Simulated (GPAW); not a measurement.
**LiFeP: which magnetic order is lowest**

Aim: find out whether LiFeP carries moments, and which collinear order costs least.

Program: GPAW 26.7.0. Level of theory: PBE; plane waves with GPAW's PAW setups, scalar-relativistic. Results are calculated unless marked as measured.

This is a report of a sequence of runs, with most program output left out.

## 1. The structure

It takes space group P4/nmm (No. 129, tetragonal). The conventional cell has a = 3.667 Å, b = 3.667 Å, c = 5.829 Å, α = 90.00°, β = 90.00°, γ = 90.00°. Nearest to Li lie 5 P at 2.63 to 2.72 Å and 4 Fe at 2.72 Å. Fe has 4 P at 2.19 Å and 4 Fe at 2.59 Å and 4 Li at 2.72 Å nearest. Nearest to P lie 4 Fe at 2.19 Å and 5 Li at 2.63 to 2.72 Å. Farther neighbours are not listed.

The cell comes from a database of computed structures and need not be the stable phase.

## 2. Start 1: ferro ++

The parallel start comes first: it fits the smallest cell, keeps the most symmetry and shows whether parallel moments form.

Contents of order1.py:

```python
import json
import numpy as np
from ase import Atoms
from ase.parallel import paropen, parprint
from gpaw import GPAW

atoms = Atoms(['Li', 'Li', 'Fe', 'Fe', 'P', 'P'],
    cell=[[3.6669254, 0.0, 0.0],
         [0.0, 3.6669254, 0.0],
         [0.0, 0.0, 5.82930352]],
    scaled_positions=[[0.0, 0.5, 0.65453739],
         [0.5, 0.0, 0.34546261],
         [0.0, 0.0, 0.0],
         [0.5, 0.5, 0.0],
         [0.5, 0.0, 0.79578922],
         [0.0, 0.5, 0.20421078]],
    pbc=True,
    magmoms=[0.0, 0.0, 2.8, 2.8, 0.0, 0.0])
atoms.calc = GPAW(mode={'name': 'pw', 'ecut': 700},
    xc='PBE',
    kpts={'size': (8, 8, 8), 'gamma': True},
    occupations={'name': 'fermi-dirac', 'width': 0.05},
    convergence={'density': 1e-05, 'energy': 1e-05},
    maxiter=200,
    symmetry={'tolerance': 1e-4},
    txt='order1.txt')
e = atoms.get_potential_energy(force_consistent=True)
res = {'free_energy': e, 'energy_sigma0': atoms.get_potential_energy(), 'fermi_energy': atoms.calc.get_fermi_level()}
res['moments'] = atoms.get_magnetic_moments().tolist()
res['total'] = atoms.get_magnetic_moment()
parprint('site moments (muB):', np.round(res['moments'], 3))
parprint(f"total moment: {res['total']:.3f} muB")
parprint(f'free energy: {e:.6f} eV')
atoms.calc.write('order1.gpw')
with paropen('results.json', 'w') as f:
    json.dump(res, f)
```

Started as:

```console
OMP_NUM_THREADS=1 mpirun -n 8 gpaw python order1.py > order1.log
```

Elapsed: 57 s, on 8 MPI ranks of Arm Neoverse V1, shared host; peak memory 1.9 GiB; 7.5 min of CPU time.

Spin moment in the augmentation sphere by atom:

```csv
atom,spin moment in the augmentation sphere (μB)
Li1,0.0000
Li2,0.0000
Fe3,0.0004
Fe4,0.0000
P5,0.0000
P6,0.0000
```

This step gave:

```
final state : non-magnetic
```

After 20 cycles the seed has died away: no moment is left.

## 3. Start 2: antiferro +-

Another pattern of signs weighs the neighbour shells otherwise.

order2.py is the script of step 2 with these lines changed:

```diff
@@ -17,3 +17,3 @@
     pbc=True,
-    magmoms=[0.0, 0.0, 2.8, 2.8, 0.0, 0.0])
+    magmoms=[0.0, 0.0, 2.8, -2.8, 0.0, 0.0])
 atoms.calc = GPAW(mode={'name': 'pw', 'ecut': 700},
@@ -25,3 +25,3 @@
     symmetry={'tolerance': 1e-4},
-    txt='order1.txt')
+    txt='order2.txt')
 e = atoms.get_potential_energy(force_consistent=True)
@@ -33,3 +33,3 @@
 parprint(f'free energy: {e:.6f} eV')
-atoms.calc.write('order1.gpw')
+atoms.calc.write('order2.gpw')
 with paropen('results.json', 'w') as f:
```

Started as:

```console
OMP_NUM_THREADS=1 mpirun -n 8 gpaw python order2.py > order2.log
```

The job ended after 58 s (8 MPI ranks; peak memory 1.9 GiB).

Spin moment in the augmentation sphere by atom:

```csv
atom,spin moment in the augmentation sphere (μB)
Li1,0.0000
Li2,0.0000
Fe3,0.0000
Fe4,-0.0001
P5,0.0000
P6,0.0000
```

This step gave:

| Property | Result |
| --- | --- |
| final state | non-magnetic |

It ends in the same state without moments as the first start; the 1.9e-6 meV between them is numerical noise.

## 4. Run 3 (no spin polarisation)

A run without seeds gives the energy of the state without moments.

nospin.py is the script of step 3 with these lines changed:

```diff
@@ -16,4 +16,3 @@
          [0.0, 0.5, 0.20421078]],
-    pbc=True,
-    magmoms=[0.0, 0.0, 2.8, -2.8, 0.0, 0.0])
+    pbc=True)
 atoms.calc = GPAW(mode={'name': 'pw', 'ecut': 700},
@@ -25,11 +24,7 @@
     symmetry={'tolerance': 1e-4},
-    txt='order2.txt')
+    txt='nospin.txt')
 e = atoms.get_potential_energy(force_consistent=True)
 res = {'free_energy': e, 'energy_sigma0': atoms.get_potential_energy(), 'fermi_energy': atoms.calc.get_fermi_level()}
-res['moments'] = atoms.get_magnetic_moments().tolist()
-res['total'] = atoms.get_magnetic_moment()
-parprint('site moments (muB):', np.round(res['moments'], 3))
-parprint(f"total moment: {res['total']:.3f} muB")
 parprint(f'free energy: {e:.6f} eV')
-atoms.calc.write('order2.gpw')
+atoms.calc.write('nospin.gpw')
 with paropen('results.json', 'w') as f:
```

Started as:

```console
OMP_NUM_THREADS=1 mpirun -n 8 gpaw python nospin.py > nospin.log
```

Wall time 20 s (8 MPI ranks); peak memory 1.6 GiB.

This step gave:

```yaml
final_state: non-magnetic (no spin polarisation)
```

It ends in the same state without moments as the first start; the 3.9e-6 meV between them is numerical noise.

## 5. Ranking

These are free energies at a smearing of 0.05 eV, so its entropy term is in the differences. They are divided by the number of seeded atoms, so that cells of unlike size compare.

Orders:

```csv
start,final state,typed order kept,energy over the lowest (meV a seeded atom),largest site moment (μB),net moment (μB a primitive cell),mesh matched,CPU time (s)
ferro ++,non-magnetic,no,0,4.05e-4,3.46e-4,yes,451.5
antiferro +-,non-magnetic,no,0,5.82e-5,0,yes,464.8
no spin polarisation,non-magnetic,-,0,0,0,yes,157.4
```

## 6. Results

```
lowest state found  : non-magnetic (typed ferro ++)
largest site moment : 4.0e-4 μB
```

In words: The lowest state carries no moment above 0.15 μB, and no start kept one. Only 3 starts are shown; other collinear patterns, canted and longer-period orders are not.

[Logs and program files are shortened in this print: banners, set-up blocks, solver, clock and traceback lines can be left out without a mark of their own.]

[Logs are printed without paths, hosts, clocks, repeated set-up lines and the standing remarks that a program may print on its own settings, such as how far it seeks lower states.]

[Hosts, paths, dates, database ids (printed as entryN), source tags and the programs' standing remarks are cut or masked in the printed files.]

[Where a cell is said to come from a database of computed structures, the database is the Materials Project.]
